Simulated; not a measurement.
# Ti3In: parallel and opposed starts

Wanted: the moments of Ti3In and the energy of each order that was tried.

Calculated with an electronic-structure code; LDA; plane-wave spin-polarised DFT, collinear, default PAW files, self-consistent single point.

## 1. Starting point

The structure is cubic, space group Fm-3m (No. 225). Conventional cell: a = 6.642 Å, b = 6.642 Å, c = 6.642 Å, α = 90.00°, β = 90.00°, γ = 90.00°. Nearest to Ti lie 4 In at 2.88 Å and 4 Ti at 2.88 Å. Ti has 8 Ti at 2.88 Å nearest. Nearest to In lie 8 Ti at 2.88 Å. Farther neighbours are not listed.

Structure file:

```cif
data_structure
_symmetry_space_group_name_H-M 'P 1'
_symmetry_Int_Tables_number 1
_cell_length_a 4.6967
_cell_length_b 4.6967
_cell_length_c 4.6967
_cell_angle_alpha 60.000
_cell_angle_beta 60.000
_cell_angle_gamma 60.000
_cell_volume 73.26
loop_
_atom_site_label
_atom_site_type_symbol
_atom_site_fract_x
_atom_site_fract_y
_atom_site_fract_z
_atom_site_occupancy
Ti1 Ti 0.75000 0.75000 0.75000 1
Ti2 Ti 0.00000 0.00000 0.00000 1
Ti3 Ti 0.25000 0.25000 0.25000 1
In4 In 0.50000 0.50000 0.50000 1
```

## 2. Run 1 (ferro +++)

The first start has every moment pointing the same way.

input.yaml

```yaml
crystal:
  lattice:
    - [0.0, 3.321058, 3.321058]
    - [3.321058, 0.0, 3.321058]
    - [3.321058, 3.321058, 0.0]
  atoms:
    - { symbol: Ti, position: [0.75, 0.75, 0.75], spin: 1.0 }
    - { symbol: Ti, position: [0.0, 0.0, 0.0], spin: 1.0 }
    - { symbol: Ti, position: [0.25, 0.25, 0.25], spin: 1.0 }
    - { symbol: In, position: [0.5, 0.5, 0.5] }
magnetization:
  spin_polarized: true
kpoints:
  mp_grid: { grid: [10, 10, 10] }
hamiltonian:
  xc: lda
scf:
  occupations: { method: fermi_dirac, width: 0.1 }
checkpoint:
  write: ground.run
  compress: false
  write_wavefunctions: false
  write_every: 100000
output:
  write_density: true
  write_potential: true
  elf: true
  volumetric_format: npy
```

On the command line:

```
$ dft run input.yaml --threads 2 --pin off --max-ram 5120MiB --backend cpu --events-out ev --progress --plain --runs-dir out
```

Numbers of over 12 decimals in the logs are rounded to 6 here.

The log of the run:

```text
Engine: dft, aarch64-unknown-linux-gnu
Pseudopotentials: kind: paw
Pseudopotential: Ti, paw, valence charge 12, recommended cutoff 420 eV (normal), Ti.paw
Pseudopotential: In, paw, valence charge 13, recommended cutoff 420 eV (normal), In.paw
Functional definition: SPW92
  exchange = slater_x
  correlation = pw_c
Crystal: 4 atoms, lattice volume = 73.259 Å³
Basis set: ecut = 420 eV, 1459 PW (Γ)
Bands: 32, of which v1, the nominal top of the filled ones, is band 25 counted from 1 (24 counted from 0)
Symmetry: 48 space group operations
Space group: Fm-3m (ITA 225), of the structure as read, at distance tolerance 4.2e-5 Å
Magnetic group: BNS 225.116 (UNI 1618), of the structure as read, at distance tolerance 4.2e-5 Å
k-points: 47 of 1000
Non-local potential: Ti, projectors of the file, l = 0: 3, l = 1: 2, l = 2: 3, l = 3: 1
Non-local potential: In, projectors of the file, l = 0: 2, l = 1: 2, l = 2: 2, l = 3: 2
PAW form: soft (Blöchl's): semilocal exchange-correlation on the pseudo side does not see the compensation charge
PAW frozen core: Ti, regenerated for the run's functional, and the local potential with it (the file was generated under x = pbe(κ = 0.804, μ = 0.219515), c = pbe(β = 0.066725))
PAW frozen core: In, regenerated for the run's functional, and the local potential with it (the file was generated under x = pbe(κ = 0.804, μ = 0.219515), c = pbe(β = 0.066725))
PAW one-centre angular grid: Ti, 590 points (default); XC on 64 Gauss nodes
PAW one-centre angular grid: In, 590 points (default); XC on 64 Gauss nodes
Initial density: superposition of atomic densities (chi_scale 0.1, normalization cell)
Starting moments: Σ|m| = 3 μB on 3 of 4 sites
Initial wavefunctions: pseudopotential atomic-orbital guess
Functional: x = slater, c = lda
SCF iter   1: F=—  HF=-12809.072265 eV  |F-HF|=—  |Δ(HF+E_count)|=         —  Δρ=5.12e-2 (↑5.12e-2 ↓2.32e-2)  dr2=1.65e0  dr2_m=7.14e-1  M=1.052 μB ∫|m|=1.130 μB  β_m=0.30  ethr=3.10e-3  ⟨swp⟩=5.0  Hψ=11166  notcnv=0
Mixer restart at iter 1: flushing history
preconditioner: auto → Kerker (q_TF=auto, 2.551 Å⁻¹)  [metal: Δε(μ)=0.005 eV  Ē_g=8.167 eV  σ=0.100 eV  W_gap=0.01  n_scr=14 (ndim 8)  ℏωp=21.7 eV  f_vac=0.000  D(μ)=6.37/eV (n_scr^D=64)]
spin=Collinear: Kerker preconditioning applied to the charge; magnetization (m = ρ↑ − ρ↓) channel mixes plain (no charge-response kernel on spin).
SCF iter   2: F=—  HF=-12808.407475 eV  |F-HF|=—  |Δ(HF+E_count)|=   6.65e-1  Δρ=3.36e-2 (↑3.36e-2 ↓1.81e-2)  dr2=6.83e-1  dr2_m=3.55e-1  M=1.070 μB ∫|m|=1.131 μB  β_m=0.58  ethr=3.10e-3  ⟨swp⟩=2.1  Hψ=4375  notcnv=0
SCF iter   3: F=—  HF=-12808.303456 eV  |F-HF|=—  |Δ(HF+E_count)|=   1.04e-1  Δρ=6.23e-3 (↑5.19e-3 ↓6.23e-3)  dr2=4.17e-2  dr2_m=1.42e-2  M=0.993 μB ∫|m|=1.024 μB  β_m=0.78  ethr=1.39e-3  ⟨swp⟩=2.6  Hψ=5106  notcnv=0
SCF iter   4: F=—  HF=-12808.319853 eV  |F-HF|=—  |Δ(HF+E_count)|=   1.64e-2  Δρ=7.13e-4 (↑5.06e-4 ↓7.13e-4)  dr2=2.16e-3  dr2_m=3.79e-5  M=0.917 μB ∫|m|=0.939 μB  β_m=0.84  ethr=8.51e-5  ⟨swp⟩=2.1  Hψ=4512  notcnv=0
SCF iter   5: F=—  HF=-12808.320855 eV  |F-HF|=—  |Δ(HF+E_count)|=   1.00e-3  Δρ=2.79e-4 (↑2.79e-4 ↓2.47e-4)  dr2=1.43e-4  dr2_m=5.42e-6  M=0.904 μB ∫|m|=0.925 μB  β_m=0.85  ethr=4.42e-6  ⟨swp⟩=2.0  Hψ=4397  notcnv=0
SCF iter   6: F=—  HF=-12808.321164 eV  |F-HF|=—  |Δ(HF+E_count)|=   3.09e-4  Δρ=1.51e-4 (↑1.51e-4 ↓1.07e-4)  dr2=2.04e-5  dr2_m=7.68e-6  M=0.896 μB ∫|m|=0.917 μB  β_m=0.92  ethr=2.92e-7  ⟨swp⟩=2.0  Hψ=5057  notcnv=0
SCF iter   7: F=—  HF=-12808.321169 eV  |F-HF|=—  |Δ(HF+E_count)|=   5.25e-6  Δρ=1.05e-4 (↑8.19e-5 ↓1.05e-4)  dr2=6.69e-6  dr2_m=4.55e-6  M=0.888 μB ∫|m|=0.909 μB  β_m=0.96  ethr=4.16e-8  ⟨swp⟩=2.0  Hψ=4307  notcnv=0
SCF iter   8: F=—  HF=-12808.321177 eV  |F-HF|=—  |Δ(HF+E_count)|=   7.25e-6  Δρ=1.09e-4 (↑1.09e-4 ↓6.88e-5)  dr2=2.50e-6  dr2_m=4.95e-6  M=0.884 μB ∫|m|=0.904 μB  β_m=0.98  ethr=1.36e-8  ⟨swp⟩=2.0  Hψ=5360  notcnv=0
SCF iter   9: F=—  HF=-12808.321178 eV  |F-HF|=—  |Δ(HF+E_count)|=   1.50e-6  Δρ=5.75e-5 (↑5.75e-5 ↓4.11e-5)  dr2=1.45e-6  dr2_m=1.44e-6  M=0.875 μB ∫|m|=0.896 μB  β_m=0.99  ethr=5.10e-9  ⟨swp⟩=2.0  Hψ=5285  notcnv=0
SCF iter  10: F=—  HF=-12808.321179 eV  |F-HF|=—  |Δ(HF+E_count)|=   1.13e-6  Δρ=2.62e-5 (↑2.62e-5 ↓1.59e-5)  dr2=2.05e-6  dr2_m=2.23e-8  M=0.866 μB ∫|m|=0.887 μB  β_m=0.99  ethr=2.96e-9  ⟨swp⟩=2.2  Hψ=5346  notcnv=0
SCF iter  11: F=—  HF=-12808.321179 eV  |F-HF|=—  |Δ(HF+E_count)|=   1.23e-7  Δρ=1.01e-5 (↑1.01e-5 ↓4.12e-6)  dr2=1.48e-7  dr2_m=1.10e-8  M=0.866 μB ∫|m|=0.886 μB  β_m=0.93  ethr=2.96e-9  ⟨swp⟩=2.0  Hψ=5286  notcnv=0
SCF iter  12: F=—  HF=-12808.321179 eV  |F-HF|=—  |Δ(HF+E_count)|=   3.53e-8  Δρ=4.21e-6 (↑4.21e-6 ↓2.00e-6)  dr2=4.55e-8  dr2_m=9.04e-10  M=0.867 μB ∫|m|=0.887 μB  β_m=0.96  ethr=3.02e-10  ⟨swp⟩=3.0  Hψ=5727  notcnv=0
SCF iter  13: F=—  HF=-12808.321179 eV  |F-HF|=—  |Δ(HF+E_count)|=   1.39e-8  Δρ=6.09e-7 (↑6.09e-7 ↓3.61e-7)  dr2=7.17e-10  dr2_m=4.92e-11  M=0.867 μB ∫|m|=0.887 μB  β_m=0.98  ethr=9.29e-11  ⟨swp⟩=2.0  Hψ=3734  notcnv=0
SCF iter  14: F=-12808.321179 eV  HF=-12808.321179 eV  |F-HF|=1.17e-9  |Δ(HF+E_count)|=  8.37e-11  Δρ=5.43e-7 (↑5.43e-7 ↓4.36e-7)  dr2=1.24e-9  dr2_m=3.03e-12  M=0.867 μB ∫|m|=0.887 μB  ethr=1.46e-12  ⟨swp⟩=1.2  Hψ=9201  notcnv=0
SCF 1 converged in 14 iterations: F = -12808.321179 eV  dr2 = 1.24e-9
  greatest PAW one-centre occupation: 0.999 electrons in one spin orbital (limit 2), on the Ti atom at site 1 (counted from 0), in its partial waves of l = 0
the search or the solves at the SCF's close seem to have found levels that the self-consistency loop had missed (the run counts 2). By its estimate they hold under 1e-12 electrons; where the run keeps them, the occupations were computed again with them
SCF converged after 14 iterations
Magnetization: 0.8670 μB (24.9335 up, 24.0665 down)
Absolute magnetization: 0.8877 μB (∫|ρ↑−ρ↓|, with the PAW one-centre terms)
Spin contamination: 0.0190 ħ² per cell (⟨S²⟩ above its minimum at these occupations)
Per-site moments (μB) at R_I (Å): [(0.112557, 1.186400), (0.457461, 1.186400), (0.112557, 1.186400), (-0.00619936, 1.186400)]
Free energy (F): -12808.321179 eV
Harris-Foulkes:  -12808.321179 eV  (|F-HF|=1.17e-9)
Internal energy: -12808.095408 eV  (E = F + TS)
E sigma→0 (E₀):  -12808.208294 eV
Entropy (-TS):   -0.225771 eV (-56.443 meV/atom)
Fermi energy:    12.827300 eV
--- Per-component energies (eV) ---
  E_band       = -463.558642
  E_kinetic    = 1061.163711
  E_local      = -3398.803621  (includes V_loc(G=0)·N_el)
  E_nonlocal   = 407.438421
  E_hartree    = 1375.879828
  E_xc         = -503.495721
  E_vxc        = -466.003209  (∫ρ·V_xc dr)
  E_paw        = -7012.807910  (= ΣΔE_a)
  E_vpaw       = -819.114031  (= ΣTr[D̂ρ^β])
  E_aug_tail   = 0.000317  (compensation charges beyond the density's cutoff)
  E_ewald      = -4738.732820
  E_core_change = 1.262387  (= ΣΔE_core)
  E_smearing   = -0.225771  (= −TS)
  E_closure    = 0.000000  (closes the sum)
  Σ components = -12808.321179   (vs F -12808.321179, Δ=0.00e0)
--- Band table (eV; the first three rows and the last of 94) ---
  k-point 0 ↑: bands = [... 21 lower, 11.5187, 11.5187, 12.7140, 12.7140, 12.7140, 15.0065, 15.0065, 15.0065, ... 3 higher]
  k-point 1 ↑: bands = [... 21 lower, 11.6642, 11.6642, 12.6637, 12.6898, 12.6898, 14.7328, 14.8700, 14.8700, ... 3 higher]
  k-point 2 ↑: bands = [... 21 lower, 11.9512, 11.9512, 12.4958, 12.6401, 12.6401, 14.2583, 14.5682, 14.5682, ... 3 higher]
  k-point 46 ↓: bands = [... 21 lower, 11.9977, 12.5506, 12.5895, 12.9865, 13.4248, 13.6141, 13.6971, 14.5366, ... 3 higher]
```

Wall time 10 s (2 threads of Arm Neoverse V2, shared host); peak memory 0.49 GiB.

Site moment by atom:

| atom | site moment (μB) |
| --- | --- |
| Ti1 | 0.113 |
| Ti2 | 0.457 |
| Ti3 | 0.113 |
| In4 | -0.006 |

The run ends ferromagnetic, with moments up to 0.457 μB; some typed moments fell under 0.15 μB.

Spin density in the ac plane of the conventional cell at fractional y = 0.000, with atoms of Ti and In within 0.2 Å of it.

Ten even steps from '_' (0.00 e/Å³) to '@' (0.31 e/Å³), each cell a mean:
```
##==____________________________::**
..::____________________________..::
____________________________________
____________________________________
____________________________________
____________________________________
____________________..______________
______________::====--..____________
______________..##@@==______________
______________::**##==______________
______________..::..::______________
____________________________________
____________________________________
____________________________________
____________________________________
__..________________________________
==--..__________________________::==
@@==____________________________..##
```
Columns run along a (6.6 Å), rows up along c (6.6 Å), edges of the conventional cell, whose origin can differ from the input's. Atoms in or near the plane, at fractional coordinates: Ti at (0.00, 0.00), Ti at (0.50, 0.50), In at (0.50, 0.00), In at (0.00, 0.50).

Valence density in the ac plane of the conventional cell at fractional y = 0.000, with atoms of Ti and In within 0.2 Å of it. It is the smooth field of the valence electrons, not physical close to the nuclei.

Ten even steps from '0' (0 e/Å³) to '9' (11 e/Å³), each cell a mean:
```
730000026730000026
210000002210000002
000000000000000000
000000000000000000
000000000000000000
000000000000000000
000000000000000000
420000013420000013
940000027840000027
730000026730000026
210000002210000002
000000000000000000
000000000000000000
000000000000000000
000000000000000000
000000000000000000
420000013420000013
840000027940000027
```
Columns run along a (6.6 Å), rows up along c (6.6 Å), edges of the conventional cell, whose origin can differ from the input's. Atoms in or near the plane, at fractional coordinates: Ti at (0.00, 0.00), Ti at (0.50, 0.50), In at (0.50, 0.00), In at (0.00, 0.50).

ELF in the ac plane of the conventional cell at fractional y = 0.000, with atoms of Ti and In within 0.2 Å of it. It is the smooth field of the valence electrons, not physical close to the nuclei.

Values, 10 rows by 16 columns, each cell a mean:
```
0.44 0.48 0.17 0.29 0.44 0.31 0.23 0.11 0.08 0.18 0.27 0.40 0.38 0.17 0.36 0.49
0.17 0.20 0.35 0.46 0.46 0.42 0.34 0.29 0.28 0.32 0.39 0.45 0.46 0.41 0.25 0.18
0.39 0.43 0.47 0.44 0.43 0.47 0.44 0.36 0.34 0.40 0.47 0.45 0.43 0.46 0.45 0.40
0.24 0.28 0.35 0.44 0.46 0.35 0.22 0.24 0.24 0.23 0.28 0.43 0.46 0.40 0.30 0.25
0.03 0.14 0.26 0.38 0.36 0.14 0.40 0.46 0.34 0.52 0.17 0.25 0.43 0.29 0.21 0.06
0.08 0.18 0.27 0.40 0.38 0.17 0.36 0.49 0.44 0.48 0.17 0.29 0.44 0.31 0.23 0.11
0.28 0.32 0.39 0.45 0.46 0.41 0.25 0.18 0.17 0.20 0.35 0.46 0.46 0.42 0.34 0.29
0.34 0.40 0.47 0.45 0.43 0.46 0.45 0.40 0.39 0.43 0.47 0.44 0.43 0.47 0.44 0.36
0.24 0.23 0.28 0.43 0.46 0.40 0.30 0.25 0.24 0.28 0.35 0.44 0.46 0.35 0.22 0.24
0.34 0.52 0.17 0.25 0.43 0.29 0.21 0.06 0.03 0.14 0.26 0.38 0.36 0.14 0.40 0.46
```
Columns run along a (6.6 Å), rows up along c (6.6 Å), edges of the conventional cell, whose origin can differ from the input's. Atoms in or near the plane, at fractional coordinates: Ti at (0.00, 0.00), Ti at (0.50, 0.50), In at (0.50, 0.00), In at (0.00, 0.50).

## 3. Run 2 (antiferro q=(0,1/2,1/2) +−+−+−)

Wavevectors q are in fractions of the reciprocal vectors of the first cell as typed.

Now an order with opposed moments, at the same cutoff and smearing.

This order needs a doubled cell of 8 atoms.

input.yaml, the sections that differ from step 2:

```yaml
crystal:
  lattice:
    - [0.0, 3.321058, 3.321058]
    - [6.642116, 0.0, 6.642116]
    - [6.642116, 3.321058, 3.321058]
  atoms:
    - { symbol: Ti, position: [0.75, 0.0, 0.75], spin: 1.0 }
    - { symbol: Ti, position: [0.75, 0.5, 0.75], spin: -1.0 }
    - { symbol: Ti, position: [0.0, 0.0, 0.0], spin: 1.0 }
    - { symbol: Ti, position: [0.0, 0.5, 0.0], spin: -1.0 }
    - { symbol: Ti, position: [0.25, 0.0, 0.25], spin: 1.0 }
    - { symbol: Ti, position: [0.25, 0.5, 0.25], spin: -1.0 }
    - { symbol: In, position: [0.5, 0.0, 0.5] }
    - { symbol: In, position: [0.5, 0.5, 0.5] }
kpoints:
  mp_grid: { grid: [10, 5, 10] }
# magnetization, hamiltonian, scf, checkpoint: as in step 2
# output: removed
```

The log of the run:

```text
[...]
Crystal: 8 atoms, lattice volume = 146.517 Å³
Basis set: ecut = 420 eV, 2887 PW (Γ)
Bands: 63, of which v1, the nominal top of the filled ones, is band 49 counted from 1 (48 counted from 0)
Symmetry: 8 space group operations
[...]
k-points: 108 of 500
[...]
Starting moments: Σ|m| = 6 μB on 6 of 8 sites
Starting magnetic order: antiferromagnet; a translation exchanges its spin sublattices: spin-degenerate at every k-point
[...]
SCF iter   1: F=—  HF=-25618.181469 eV  |F-HF|=—  |Δ(HF+E_count)|=         —  Δρ=4.16e-2 (↑4.16e-2 ↓4.16e-2)  dr2=3.34e0  dr2_m=1.63e0  M=0.000 μB ∫|m|=1.614 μB  β_m=0.30  ethr=3.10e-3  ⟨swp⟩=5.7  Hψ=26925  notcnv=0
[...]
SCF iter  15: F=-25616.638610 eV  HF=-25616.638610 eV  |F-HF|=4.37e-11  |Δ(HF+E_count)|=   3.62e-9  Δρ=8.88e-8 (↑8.88e-8 ↓8.88e-8)  dr2=3.32e-11  dr2_m=1.43e-12  M=0.000 μB ∫|m|=0.000 μB  ethr=1.51e-11  ⟨swp⟩=1.0  Hψ=15774  notcnv=0
SCF 1 converged in 15 iterations: F = -25616.638610 eV  dr2 = 3.32e-11
[...]
WARN: the starting moments were not kept: the SCF closed with an absolute magnetisation of 3.0e-5 μB, where they sum to 6 μB in size (6 sites). That is at most 0.1 of that sum. Measured as dr2_m measures the in/out step, that magnetisation stands 1.0e-10 eV from none, at or under the dr2_threshold of 1.0e-7 eV: it is no larger than a step whose dr2_m would equal this threshold. The system may hold no moment; this SCF [...]
SCF converged after 15 iterations
Magnetization: 0.0000 μB (49.0000 up, 49.0000 down)
Absolute magnetization: 0.0000 μB (∫|ρ↑−ρ↓|, with the PAW one-centre terms)
[...]
Per-site moments (μB) at R_I (Å): [(1.2351543326451557e-7, 1.186400), (-1.2351543326451546e-7, 1.186400), (9.10124113254412e-6, 1.186400), (-9.10124113254412e-6, 1.186400), (1.2351543322243087e-7, 1.186400), (-1.235154332224316e-7, 1.186400), (6.035857830261031e-8, 1.186400), (-6.035857830261126e-8, 1.186400)]
Free energy (F): -25616.638610 eV
[...]
Internal energy: -25616.150485 eV  (E = F + TS)
E sigma→0 (E₀):  -25616.394547 eV
Entropy (-TS):   -0.488126 eV (-61.016 meV/atom)
Fermi energy:    12.824920 eV
[...]
--- Band table (eV; the first three rows and the last of 216) ---
  k-point 0 ↑: bands = [... 45 lower, 12.0826, 12.6260, 12.7663, 12.7663, 12.8681, 12.8681, 12.8681, 13.7475, ... 10 higher]
  k-point 1 ↑: bands = [... 45 lower, 12.2708, 12.4992, 12.8102, 12.8159, 12.8412, 12.8412, 12.9210, 13.6587, ... 10 higher]
  k-point 2 ↑: bands = [... 45 lower, 12.3910, 12.5217, 12.6392, 12.7824, 12.7824, 12.8591, 13.1246, 13.5518, ... 10 higher]
  k-point 107 ↓: bands = [... 45 lower, 12.4671, 12.5101, 12.5101, 12.8406, 12.8406, 13.3480, 13.3480, 13.5468, ... 10 higher]
```

Wall time 2.5 min (2 threads); peak memory 2 GiB.

The site moment vanishes on all atoms.

The run ends non-magnetic by the rule used here (no moment over 0.15 μB; the largest is 0.000), 0.469 meV an atom above the first run in free energy.

(Part 1 of 2 ends here.)

[Logs and program files are shortened in this print: banners, set-up blocks, solver, clock and traceback lines can be left out without a mark of their own.]

[Logs are printed without paths, hosts, clocks, repeated set-up lines and the standing remarks that a program may print on its own settings, such as how far it seeks lower states.]

[Hosts, paths, dates, database ids (printed as entryN), source tags and the programs' standing remarks are cut or masked in the printed files.]

[Where a cell is said to come from a database of computed structures, the database is the Materials Project.]
